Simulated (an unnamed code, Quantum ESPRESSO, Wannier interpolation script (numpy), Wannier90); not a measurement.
# NiPt: anomalous Hall and Nernst conductivities from Wannier functions, part 2 of 3

Aim: the intrinsic anomalous Hall and Nernst conductivities of NiPt, and how far they are converged.

Quantum ESPRESSO and Wannier90; PBE, plane waves, spinors with spin–orbit coupling; Wannier interpolation.

So far. Step 2 (The state with spin–orbit coupling): The run ends ferromagnetic, in the typed pattern.

## (6) Wannier90

Level of this step: PBE plane-wave DFT on spinors with spin-orbit coupling, PseudoDojo norm-conserving fully relativistic potentials; Wannier functions (Wannier90).

The subspace is chosen for smoothness across the zone with the frozen states kept; with no localisation steps the functions are the projections of the trial orbitals on that subspace.

Contents of w.win:

```
num_wann = 36
num_bands = 74
exclude_bands = 1-16
dis_win_max = 67.02
dis_froz_max = 23.77
dis_num_iter = 100
dis_conv_tol = 1e-7
dis_mix_ratio = 0.8
num_iter = 0
conv_tol = 1e-6
conv_window = 4
num_print_cycles = 50
guiding_centres = true
spinors = true
spn_formatted = true
write_u_matrices = true
begin projections
f=0.000000,0.000000,0.000000:s;p;d
f=0.500000,0.500000,0.500000:s;p;d
end projections
begin unit_cell_cart
ang
 1.35359984 0.78150123 4.22964535
 -1.35359984 0.78150123 4.22964535
 0.00000000 -1.56300247 4.22964535
end unit_cell_cart
begin atoms_frac
Ni 0.00000000 0.00000000 0.00000000
Pt 0.50000000 0.50000000 0.50000000
end atoms_frac
mp_grid = 6 6 6
begin kpoints
 0.0000000000 0.0000000000 0.0000000000
 0.0000000000 0.0000000000 0.1666666667
 0.0000000000 0.0000000000 0.3333333333
 ... (the rest of the uniform mesh)
end kpoints
```

On the command line:

```
> OMP_NUM_THREADS=1 mpirun -n 2 wannier90.x w > wannier90.out
```

Log:

```text
[excerpt: banners, tables of k-points and intermediate centres left out]
                                    SYSTEM
                                    ------
                              Lattice Vectors (Ang)
                    a_1     1.353600   0.781501   4.229645
                    a_2    -1.353600   0.781501   4.229645
                    a_3     0.000000  -1.563002   4.229645
                   Unit Cell Volume:      26.84573  (Ang^3)
                        Reciprocal-Space Vectors (Ang^-1)
                    b_1     2.320917   1.339982   0.495170
                    b_2    -2.320917   1.339982   0.495170
                    b_3     0.000000  -2.679964   0.495170
 *----------------------------------------------------------------------------*
 |   Site       Fractional Coordinate          Cartesian Coordinate (Ang)     |
 +----------------------------------------------------------------------------+
 | ni   1   0.00000   0.00000   0.00000   |    0.00000   0.00000   0.00000    |
 | pt   1   0.50000   0.50000   0.50000   |    0.00000  -0.00000   6.34447    |
 *----------------------------------------------------------------------------*
                                ------------
                                K-POINT GRID
                                ------------
             Grid size =  6 x  6 x  6      Total points =  216
 *---------------------------------- MAIN ------------------------------------*
 |  Number of Wannier Functions               :                36             |
 |  Number of Objective Wannier Functions     :                36             |
 |  Number of input Bloch states              :                74             |
[... cut ...]
  WF centre and spread    4  (  0.000000,  0.000000, -0.000000 )     1.59523523
  WF centre and spread    5  (  0.000000,  0.000000,  0.000000 )     1.54944463
  WF centre and spread    6  ( -0.000000,  0.000000,  0.000000 )     1.56865564
  WF centre and spread    7  ( -0.000000, -0.000000,  0.000000 )     1.54944465
  WF centre and spread    8  (  0.000000,  0.000000, -0.000000 )     1.56865566
  WF centre and spread    9  (  0.000000, -0.000000,  0.000000 )     0.49901361
  WF centre and spread   10  ( -0.000000,  0.000000, -0.000000 )     0.51157071
  WF centre and spread   11  ( -0.000000,  0.000000,  0.000000 )     0.51766952
  WF centre and spread   12  (  0.000000,  0.000000,  0.000000 )     0.52603245
  WF centre and spread   13  (  0.000000, -0.000000, -0.000000 )     0.51766952
  WF centre and spread   14  ( -0.000000,  0.000000,  0.000000 )     0.52603245
  WF centre and spread   15  (  0.000000,  0.000000,  0.000000 )     0.48477274
  WF centre and spread   16  ( -0.000000,  0.000000, -0.000000 )     0.49819157
  WF centre and spread   17  ( -0.000000,  0.000000,  0.000000 )     0.48477274
  WF centre and spread   18  (  0.000000, -0.000000, -0.000000 )     0.49819158
  WF centre and spread   19  (  0.000000, -0.000000,  6.344468 )     1.89388616
  WF centre and spread   20  (  0.000000, -0.000000,  6.344468 )     1.90171855
  WF centre and spread   21  ( -0.000000,  0.000000,  6.344468 )     2.10628569
  WF centre and spread   22  (  0.000000, -0.000000,  6.344468 )     2.12188270
  WF centre and spread   23  (  0.000000,  0.000000,  6.344468 )     1.95743549
  WF centre and spread   24  ( -0.000000,  0.000000,  6.344468 )     1.96457060
  WF centre and spread   25  (  0.000000, -0.000000,  6.344468 )     1.95743944
  WF centre and spread   26  ( -0.000000,  0.000000,  6.344468 )     1.96457503
  WF centre and spread   27  (  0.000000, -0.000000,  6.344468 )     0.82288341
  WF centre and spread   28  (  0.000000,  0.000000,  6.344468 )     0.82496802
  WF centre and spread   29  (  0.000000,  0.000000,  6.344468 )     0.85254922
  WF centre and spread   30  (  0.000000, -0.000000,  6.344468 )     0.85482033
  WF centre and spread   31  (  0.000000, -0.000000,  6.344468 )     0.85254925
  WF centre and spread   32  (  0.000000,  0.000000,  6.344468 )     0.85482036
  WF centre and spread   33  (  0.000000,  0.000000,  6.344468 )     0.81352880
  WF centre and spread   34  (  0.000000,  0.000000,  6.344468 )     0.81504273
  WF centre and spread   35  ( -0.000000, -0.000000,  6.344468 )     0.81352881
  WF centre and spread   36  (  0.000000,  0.000000,  6.344468 )     0.81504273
  Sum of centres and spreads ( -0.000000,  0.000000,114.200424 )    41.75933528
         Spreads (Ang^2)       Omega I      =    23.245672813
        ================       Omega D      =     0.000665617
                               Omega OD     =    18.512996564
    Final Spread (Ang^2)       Omega Total  =    41.759334993
 Writing checkpoint file w.chk... done
 *---------------------------------------------------------------------------*
 |                               PLOTTING                                    |
 *---------------------------------------------------------------------------*
 *===========================================================================*
 *===========================================================================*
 All done: wannier90 exiting
```

This step gave:

| Property | Result |
| --- | --- |
| gauge-invariant spread | 23.25 Å² |
| diagonal spread | 6.66e-4 Å² |
| off-diagonal spread | 18.51 Å² |
| total spread | 41.76 Å² |

## (7) Check of the interpolation

Before any sum the model is held against the path.

Contents of w.win:

```
(the same file with)
geninterp = true
```

On the command line:

```
> OMP_NUM_THREADS=1 postw90.x w > geninterp.out
```

Log:

```text
[excerpt: banners, tables of k-points and intermediate centres left out]
                                    SYSTEM
                                    ------
                              Lattice Vectors (Ang)
                    a_1     1.353600   0.781501   4.229645
                    a_2    -1.353600   0.781501   4.229645
                    a_3     0.000000  -1.563002   4.229645
                   Unit Cell Volume:      26.84573  (Ang^3)
                        Reciprocal-Space Vectors (Ang^-1)
                    b_1     2.320917   1.339982   0.495170
                    b_2    -2.320917   1.339982   0.495170
                    b_3     0.000000  -2.679964   0.495170
 *----------------------------------------------------------------------------*
 |   Site       Fractional Coordinate          Cartesian Coordinate (Ang)     |
 +----------------------------------------------------------------------------+
 | ni   1   0.00000   0.00000   0.00000   |    0.00000   0.00000   0.00000    |
 | pt   1   0.50000   0.50000   0.50000   |    0.00000  -0.00000   6.34447    |
 *----------------------------------------------------------------------------*
 *-------------------------------- POSTW90 -----------------------------------*
 |  Number of Wannier Functions               :                36             |
 |  Number of electrons per state             :                 1             |
 |  Scissor shift applied to conduction bands :             0.000             |
 |  Number of valence bands                   :       not defined             |
 |  Fermi energy (eV)                         :             0.000             |
 |  Output verbosity (1=low, 5=high)          :                 1             |
 |  Timing Level (1=low, 5=high)              :                 1             |
[... cut ...]
 *----------------------------------------------------------------------------*
 *----------------------------------------------------------------------------*
 *------------------------Generic Band Interpolation--------------------------*
 |  Compute Properties at given k-points      :                 T             |
 |  Calculate band gradients                  :                 F             |
 |  Write data into a single file             :                 T             |
 *----------------------------------------------------------------------------*
 *---------------------------------- K-MESH ----------------------------------*
 +----------------------------------------------------------------------------+
 |                    Distance to Nearest-Neighbour Shells                    |
 |                    ------------------------------------                    |
 |          Shell             Distance (Ang^-1)          Multiplicity         |
 |          -----             -----------------          ------------         |
 +----------------------------------------------------------------------------+
 | The b-vectors are chosen automatically                                     |
 | The following shells are used:                       1,  2                 |
 +----------------------------------------------------------------------------+
 |                        Shell   # Nearest-Neighbours                        |
 |                        -----   --------------------                        |
 |                          1               2                                 |
 |                          2               6                                 |
 +----------------------------------------------------------------------------+
 | Completeness relation is fully satisfied [Eq. (B1), PRB 56, 12847 (1997)]  |
 +----------------------------------------------------------------------------+
 |                  b_k Vectors (Ang^-1) and Weights (Ang^2)                  |
 |                  ----------------------------------------                  |
 |            No.         b_k(x)      b_k(y)      b_k(z)        w_b           |
 |            ---        --------------------------------     --------        |
 +----------------------------------------------------------------------------+
 |                           b_k Directions (Ang^-1)                          |
 |                           -----------------------                          |
 |            No.           x           y           z                         |
 |            ---        --------------------------------                     |
 +----------------------------------------------------------------------------+
 Reading restart information from file w.chk :
 written on   at 22:27:50 ... done
 *---------------------------------------------------------------------------*
 |                      Generic Band Interpolation routines                  |
 *---------------------------------------------------------------------------*
 |                                All done.                                  |
 *---------------------------------------------------------------------------*
 *===========================================================================*
 *===========================================================================*
 All done: postw90 exiting
```

Wannier model against the run's bands. Electronic bands along the path, in eV, zero at the Fermi level; # counts the bands kept:

```tsv
point	#17	#18	#19	#20	#21	#22	#23	#24
Γ	-0.78	-0.71	-0.57	-0.16	-0.16	-0.12	0.19	0.47
halfway	-1.39	-1.38	-0.89	-0.85	-0.85	-0.51	-0.15	0.08
T	-1.46	-1.46	-1.24	-1.12	-1.03	-0.87	-0.65	-0.56
halfway	-1.24	-1.20	-0.87	-0.45	-0.23	0.26	0.47	0.73
H2	-0.80	-0.50	0.00	0.18	4.74	4.85	4.90	5.04
halfway	-0.82	-0.55	-0.08	0.14	4.62	4.77	4.87	4.96
H0	-0.80	-0.50	0.00	0.18	4.74	4.85	4.90	5.04
halfway	-0.84	-0.79	-0.14	0.02	3.21	3.46	3.80	3.90
L	-0.82	0.06	0.22	0.35	1.37	1.85	3.63	3.70
halfway	-1.40	-1.04	-0.86	-0.82	-0.44	-0.04	4.13	4.43
Γ	-0.78	-0.71	-0.57	-0.16	-0.16	-0.12	0.19	0.47
```

The same for DFT:

```tsv
point	#17	#18	#19	#20	#21	#22	#23	#24
Γ	-0.78	-0.71	-0.57	-0.16	-0.16	-0.12	0.19	0.47
T	-1.46	-1.46	-1.24	-1.12	-1.03	-0.87	-0.65	-0.56
H2	-0.80	-0.50	0.00	0.18	4.11	4.30	4.46	4.64
H0	-0.80	-0.50	0.00	0.18	4.11	4.30	4.46	4.64
L	-0.82	0.06	0.22	0.35	1.37	1.85	3.44	3.52
Γ	-0.78	-0.71	-0.57	-0.16	-0.16	-0.12	0.19	0.47
```

Numbers from this step:

- miss along the path near the Fermi energy, r.m.s.: 0.0056 eV
- miss along the path near the Fermi energy, largest: 0.076 eV

## (8) Hall conductivity by postw90

postw90 sums the same curvature point by point at zero temperature, here on a coarse mesh as a check of size and sign.

Contents of w.win:

```
(the same file with)
berry = true
berry_task = ahc
berry_kmesh = 14 14 14
berry_curv_adpt_kmesh = 3
berry_curv_adpt_kmesh_thresh = 200
fermi_energy_min = 19.7679
fermi_energy_max = 21.7679
fermi_energy_step = 0.1
```

On the command line:

```
> OMP_NUM_THREADS=1 mpirun -n 2 postw90.x w > ahc.out
```

Log:

```text
[excerpt: banners, tables of k-points and intermediate centres left out]
                                    SYSTEM
                                    ------
                              Lattice Vectors (Ang)
                    a_1     1.353600   0.781501   4.229645
                    a_2    -1.353600   0.781501   4.229645
                    a_3     0.000000  -1.563002   4.229645
                   Unit Cell Volume:      26.84573  (Ang^3)
                        Reciprocal-Space Vectors (Ang^-1)
                    b_1     2.320917   1.339982   0.495170
                    b_2    -2.320917   1.339982   0.495170
                    b_3     0.000000  -2.679964   0.495170
 *----------------------------------------------------------------------------*
 |   Site       Fractional Coordinate          Cartesian Coordinate (Ang)     |
 +----------------------------------------------------------------------------+
 | ni   1   0.00000   0.00000   0.00000   |    0.00000   0.00000   0.00000    |
 | pt   1   0.50000   0.50000   0.50000   |    0.00000  -0.00000   6.34447    |
 *----------------------------------------------------------------------------*
 *-------------------------------- POSTW90 -----------------------------------*
 |  Number of Wannier Functions               :                36             |
 |  Number of electrons per state             :                 1             |
 |  Scissor shift applied to conduction bands :             0.000             |
 |  Number of valence bands                   :       not defined             |
 |  Fermi energy     :      21 steps from   19.768 to   21.768 eV             |
 |  Output verbosity (1=low, 5=high)          :                 1             |
 |  Timing Level (1=low, 5=high)              :                 1             |
[... cut ...]
 ==========    -0.0000     0.0000   361.9301
 Fermi energy (ev):   20.7679
  Points triggering refinement:    6( 0.22%)
 AHC (S/cm)       x          y          z
 ==========    -0.0000    -0.0001  -159.8313
 Fermi energy (ev):   20.8679
  Points triggering refinement:    0( 0.00%)
 AHC (S/cm)       x          y          z
 ==========    -0.0000    -0.0000  -679.2419
 Fermi energy (ev):   20.9679
  Points triggering refinement:    6( 0.22%)
 AHC (S/cm)       x          y          z
 ==========     0.0000    -0.0000   -15.1390
 Fermi energy (ev):   21.0679
  Points triggering refinement:    6( 0.22%)
 AHC (S/cm)       x          y          z
 ==========    -0.0000    -0.0001  -550.9056
 Fermi energy (ev):   21.1679
  Points triggering refinement:    6( 0.22%)
 AHC (S/cm)       x          y          z
 ==========     0.0000    -0.0001   300.9120
 Fermi energy (ev):   21.2679
  Points triggering refinement:    0( 0.00%)
 AHC (S/cm)       x          y          z
 ==========     0.0000     0.0000  1057.4465
 Fermi energy (ev):   21.3679
  Points triggering refinement:    0( 0.00%)
 AHC (S/cm)       x          y          z
 ==========    -0.0000     0.0000   779.7555
 Fermi energy (ev):   21.4679
  Points triggering refinement:    0( 0.00%)
 AHC (S/cm)       x          y          z
 ==========     0.0000     0.0000   731.3374
 Fermi energy (ev):   21.5679
  Points triggering refinement:    0( 0.00%)
 AHC (S/cm)       x          y          z
 ==========     0.0000     0.0000   444.2237
 Fermi energy (ev):   21.6679
  Points triggering refinement:    0( 0.00%)
 AHC (S/cm)       x          y          z
 ==========     0.0000     0.0000   287.7719
 Fermi energy (ev):   21.7679
  Points triggering refinement:    0( 0.00%)
 AHC (S/cm)       x          y          z
 ==========    -0.0000    -0.0000   153.7172
 *===========================================================================*
 *===========================================================================*
 All done: postw90 exiting
```

T = 0 K, mesh [14, 14, 14]. Table of anomalous Hall conductivity, xy by shift of the Fermi energy, zero at the Fermi energy typed for the model:

```tsv
shift of the Fermi energy (eV)	anomalous Hall conductivity, xy (S/cm)
-1.000	-615
-0.900	-42.7
-0.800	-2258
-0.700	-2481
-0.600	-1457
-0.500	-858
-0.400	-289
-0.300	-434
-0.200	-46.7
-0.100	362
0.000	-160
0.100	-679
0.200	-15.1
0.300	-551
0.400	301
0.500	1057
0.600	780
0.700	731
0.800	444
0.900	288
1.000	154
```

The scan is centred on the Fermi energy typed for the model. At zero temperature and on this coarse mesh it is a rough check: at zero shift it gives (0, 0, -160) S/cm, and the dense sum at 300 K, made further on, gives (0, 0, 168). The two lie far apart, so the check confirms nothing.

(Continued in part 3 of 3.)

[Logs and program files are shortened in this print: banners, set-up blocks, solver, clock and traceback lines can be left out without a mark of their own.]

[Logs are printed without paths, hosts, clocks, repeated set-up lines and the standing remarks that a program may print on its own settings, such as how far it seeks lower states.]

[Hosts, paths, dates, database ids (printed as entryN), source tags and the programs' standing remarks are cut or masked in the printed files.]

[Where a cell is said to come from a database of computed structures, the database is the Materials Project.]

[Lattice constants of own cells that a recipe calls measured were typed without a cited source.]

[This study's Quantum ESPRESSO runs used version 7.5.]
